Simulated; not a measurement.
# FeP: which magnetic order is lowest, part 2 of 2

A self-consistent run ends on one state, which hangs on the start. Several orders of FeP are therefore started and their energies compared.

Plane-wave spin-polarised DFT; first run at LDA; each input names its own settings.

So far, largest site moment (μB): step 2 (order 1, typed as ferro ++++) 0.383; step 3 (run 2 (antiferro +−+−)) 0.582; step 4 (order 3, typed as antiferro +−−+) 0.516; step 5 (order 4, typed as antiferro q=(0,0,1/2) +−−++−+−) 0.579.

**6. Order 5, typed as antiferro q=(0,0,1/2) +−+−+−−+**

Level of this step: LDA; plane-wave spin-polarised DFT, collinear, default PAW files, self-consistent single point.

This order needs a doubled cell of 16 atoms.

Input file input.yaml:

```yaml
crystal:
  lattice:
    - [5.187, 0.0, 0.0]
    - [0.0, 3.093, 0.0]
    - [0.0, 0.0, 11.586]
  atoms:
    - { symbol: Fe, position: [0.995, 0.75, 0.1], spin: 2.8 }
    - { symbol: Fe, position: [0.995, 0.75, 0.6], spin: -2.8 }
    - { symbol: Fe, position: [0.005, 0.25, 0.4], spin: 2.8 }
    - { symbol: Fe, position: [0.005, 0.25, 0.9], spin: -2.8 }
    - { symbol: Fe, position: [0.505, 0.25, 0.35], spin: 2.8 }
    - { symbol: Fe, position: [0.505, 0.25, 0.85], spin: -2.8 }
    - { symbol: Fe, position: [0.495, 0.75, 0.15], spin: -2.8 }
    - { symbol: Fe, position: [0.495, 0.75, 0.65], spin: 2.8 }
    - { symbol: P, position: [0.81, 0.75, 0.285] }
    - { symbol: P, position: [0.81, 0.75, 0.785] }
    - { symbol: P, position: [0.19, 0.25, 0.215] }
    - { symbol: P, position: [0.19, 0.25, 0.715] }
    - { symbol: P, position: [0.69, 0.25, 0.035] }
    - { symbol: P, position: [0.69, 0.25, 0.535] }
    - { symbol: P, position: [0.31, 0.75, 0.465] }
    - { symbol: P, position: [0.31, 0.75, 0.965] }
magnetization:
  spin_polarized: true
kpoints:
  mp_grid: { grid: [10, 14, 4] }
hamiltonian:
  xc: lda
scf:
  occupations: { method: fermi_dirac, width: 0.05 }
  lower_state_search: "off"
checkpoint:
  write: ground.run
  compress: false
  write_wavefunctions: false
  write_every: 100000
```

On the command line:

```sh
> dft run input.yaml --threads 4 --pin off --max-ram 8192MiB --backend cpu --events-out ev --progress --plain --runs-dir out
```

Numbers of over 12 decimals in the logs are rounded to 6 here.

Output:

```text
[...]
Crystal: 16 atoms, lattice volume = 185.879 Å³
Basis set: ecut = 420 eV, 3629 PW (Γ)
Bands: 115, of which v1, the nominal top of the filled ones, is band 84 counted from 1 (83 counted from 0)
Symmetry: 4 space group operations
[...]
k-points: 144 of 560 (time reversal used)
[...]
Starting moments: Σ|m| = 22.4 μB on 8 of 16 sites
[...]
Free energy (F): -41179.862518 eV
[...]
Internal energy: -41179.801466 eV  (E = F + TS)
E sigma→0 (E₀):  -41179.831992 eV
Entropy (-TS):   -0.061051 eV (-3.816 meV/atom)
Fermi energy:    15.872188 eV
[...]
[key lines of the parts left out:]
SCF converged after 22 iterations
Magnetization: 0.0000 μB (84.0000 up, 84.0000 down)
```

Run time: 2.9 min. Hardware: 4 threads of Arm Neoverse V2, shared host; peak memory 3.2 GiB.

The run ends antiferromagnetic, with moments up to 0.524 μB, 1.99 meV an atom below the first run in free energy.

**7. Start 6: antiferro ++−−**

input.yaml, the sections that differ from step 6:

```yaml
crystal:
  lattice:
    - [5.187, 0.0, 0.0]
    - [0.0, 3.093, 0.0]
    - [0.0, 0.0, 5.793]
  atoms:
    - { symbol: Fe, position: [0.995, 0.75, 0.2], spin: 2.8 }
    - { symbol: Fe, position: [0.005, 0.25, 0.8], spin: 2.8 }
    - { symbol: Fe, position: [0.505, 0.25, 0.7], spin: -2.8 }
    - { symbol: Fe, position: [0.495, 0.75, 0.3], spin: -2.8 }
    - { symbol: P, position: [0.81, 0.75, 0.57] }
    - { symbol: P, position: [0.19, 0.25, 0.43] }
    - { symbol: P, position: [0.69, 0.25, 0.07] }
    - { symbol: P, position: [0.31, 0.75, 0.93] }
kpoints:
  mp_grid: { grid: [10, 14, 8] }
# magnetization, hamiltonian, scf, checkpoint: as in step 6
```

Output:

```text
[...]
Crystal: 8 atoms, lattice volume = 92.939 Å³
Basis set: ecut = 420 eV, 1817 PW (Γ)
Bands: 58, of which v1, the nominal top of the filled ones, is band 42 counted from 1 (41 counted from 0)
Symmetry: 4 space group operations
[...]
k-points: 336 of 1120
[...]
Starting moments: Σ|m| = 11.2 μB on 4 of 8 sites
[...]
Per-site moments (μB) at R_I (Å): [(0.524409, 0.933024), (0.524409, 0.933024), (-0.524405, 0.933024), (-0.524405, 0.933024), (-0.00340736, 0.933024), (-0.00340736, 0.933024), (0.00340688, 0.933024), (0.00340688, 0.933024)]
Free energy (F): -20589.942931 eV
[...]
Internal energy: -20589.911983 eV  (E = F + TS)
E sigma→0 (E₀):  -20589.927457 eV
Entropy (-TS):   -0.030948 eV (-3.868 meV/atom)
Fermi energy:    15.924078 eV
[...]
[key lines of the parts left out:]
SCF converged after 20 iterations
Magnetization: 0.0000 μB (42.0000 up, 42.0000 down)
```

The job ended after 94 s (4 threads; peak memory 2.2 GiB; 6.2 min of CPU time).

The run ends antiferromagnetic, with moments up to 0.524 μB, 3.45 meV an atom below the first run in free energy.

**8. Energies of the orders**

Lowest of the starts tried; no proof of the ground state. Ranking, by row:

| typed order | final state | order kept | energy over the lowest (meV an atom) | energy (meV a magnetic atom) | largest moment (μB) | net moment (μB a cell) | atoms |
| --- | --- | --- | --- | --- | --- | --- | --- |
| antiferro +-+- | antiferromagnetic | yes | 0 | 0 | 0.582 | 0 | 8 |
| antiferro +--+ | antiferromagnetic | yes | 0.394 | 0.787 | 0.516 | 0 | 8 |
| antiferro q=(0,0,1/2) +--++-+- | antiferromagnetic | yes | 0.828 | 1.655 | 0.579 | 0 | 16 |
| antiferro ++-- | antiferromagnetic | yes | 1.478 | 2.955 | 0.524 | 0 | 8 |
| antiferro q=(0,0,1/2) +-+-+--+ | antiferromagnetic | yes | 2.937 | 5.873 | 0.524 | 0 | 16 |
| ferro ++++ | ferromagnetic | yes | 4.929 | 9.858 | 0.383 | 1.457 | 8 |

**9. What came out**

```json
{"lowest state found": "antiferromagnetic (typed antiferro +−+−)", "largest site moment in that state": "0.582 μB", "net moment a cell in that state": "0 μB", "next state": "antiferromagnetic, 0.787 meV a magnetic atom higher"}
```

What this shows: Of the runs that finished, the antiferromagnetic state from the start «antiferro +−+−» lies lowest, with moments up to 0.582 μB, 0.79 meV a magnetic atom below the next, another antiferromagnetic state. The two lowest states lie so close that the mesh, the functional or spin–orbit coupling could swap them. These are free energies at a smearing of 0.05 eV; extrapolated to zero width the step to the next state is 0.638 meV a magnetic atom.

**Limits.** Only free energies at a smearing of 0.05 eV are compared; with states at the Fermi level the differences shift at zero width. Only 6 distinct collinear end states were compared; further patterns, canted and longer-period orders are not in the ranking. Computed site moments are spin alone, inside a sphere; measured ones hold the orbital part as well. The cell is a database entry; whether it is the phase that this substance takes at low temperature was not checked, so the results belong to this structure alone. The program's own search for lower states was off in the run that this rests on.

Computed beside measured:

```
        quantity  measured             LDA
moment (Fe) (μB)      0.46  0.58 (+26.5 %)
```

Measured values from arxiv:1509.06953 (2015).

How well it matches: The moment is off by +26.5 %. No cell relaxation is part of this session.

[Logs and program files are shortened in this print: banners, set-up blocks, solver, clock and traceback lines can be left out without a mark of their own.]

[Logs are printed without paths, hosts, clocks, repeated set-up lines and the standing remarks that a program may print on its own settings, such as how far it seeks lower states.]

[Hosts, paths, dates, database ids (printed as entryN), source tags and the programs' standing remarks are cut or masked in the printed files.]

[Where a cell is said to come from a database of computed structures, the database is the Materials Project.]
